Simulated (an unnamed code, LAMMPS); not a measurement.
## Liquid HfO2 at 3173 K (129 atoms): a reference run and its variants

Density of this cell: 8.15 g/cm³. The cell holds 129 atoms: 43 Hf and 86 O. Its edges and angles: a = 12.261 Å, b = 12.261 Å, c = 12.261 Å, α = 90.0°, β = 90.0°, γ = 90.0°. 129 atoms (43 Zr, 86 O) placed at random at 4.77 g/cm³, melted at 4500 K for 20 ps at fixed volume with the Morse and Coulomb pair potential with partial charges (Pedone, Malavasi, Menziani, Cormack and Segre, J. Phys. Chem. B 110, 11780 (2006)). Snapshot at the end of a hold of 20 ps at 3173 K and fixed volume. Then Zr was replaced by Hf (the potential has no terms for the new elements, so the cell is a start for a DFT relaxation).

Geometry: as built.

Reference run: Kohn-Sham DFT, PBE, PAW (set soft_2), plane waves (unnamed code), cutoff 420 eV, Γ point, fermi-dirac smearing of 0.273 eV.

* r.m.s. force component: 1.403 eV/Å
* pressure: -9.357 GPa
* gap (highest filled to lowest empty level): 1.536 eV
* SCF cycles: 13
* time: 6.2 s on 1 × NVIDIA H100 80GB HBM3 with 6 threads of AMD EPYC 7R13 (Zen 3), shared host

Variants, in no order:
A. functional PBEsol
B. crystal.symmetry.detect = false, hamiltonian.pseudopotentials.kind = "nc" and scf.algorithm = "density_mixing"
C. functional B3LYP

Q: Order the variants from the smallest to the largest r.m.s. change of the forces.

B, A, C.

| variant | Δ force, r.m.s. (meV/Å) | share of r.m.s. force (%) |
| --- | --- | --- |
| B. crystal.symmetry.detect = false, hamiltonian.pseudopotentials.kind = "nc" and scf.algorithm = "density_mixing" | 8.71 | 0.620 |
| A. functional PBEsol | 98.0 | 6.98 |
| C. functional B3LYP | 178 | 12.7 |

[Hosts, paths, dates, database ids (printed as entryN), source tags and the programs' standing remarks are cut or masked in the printed files.]
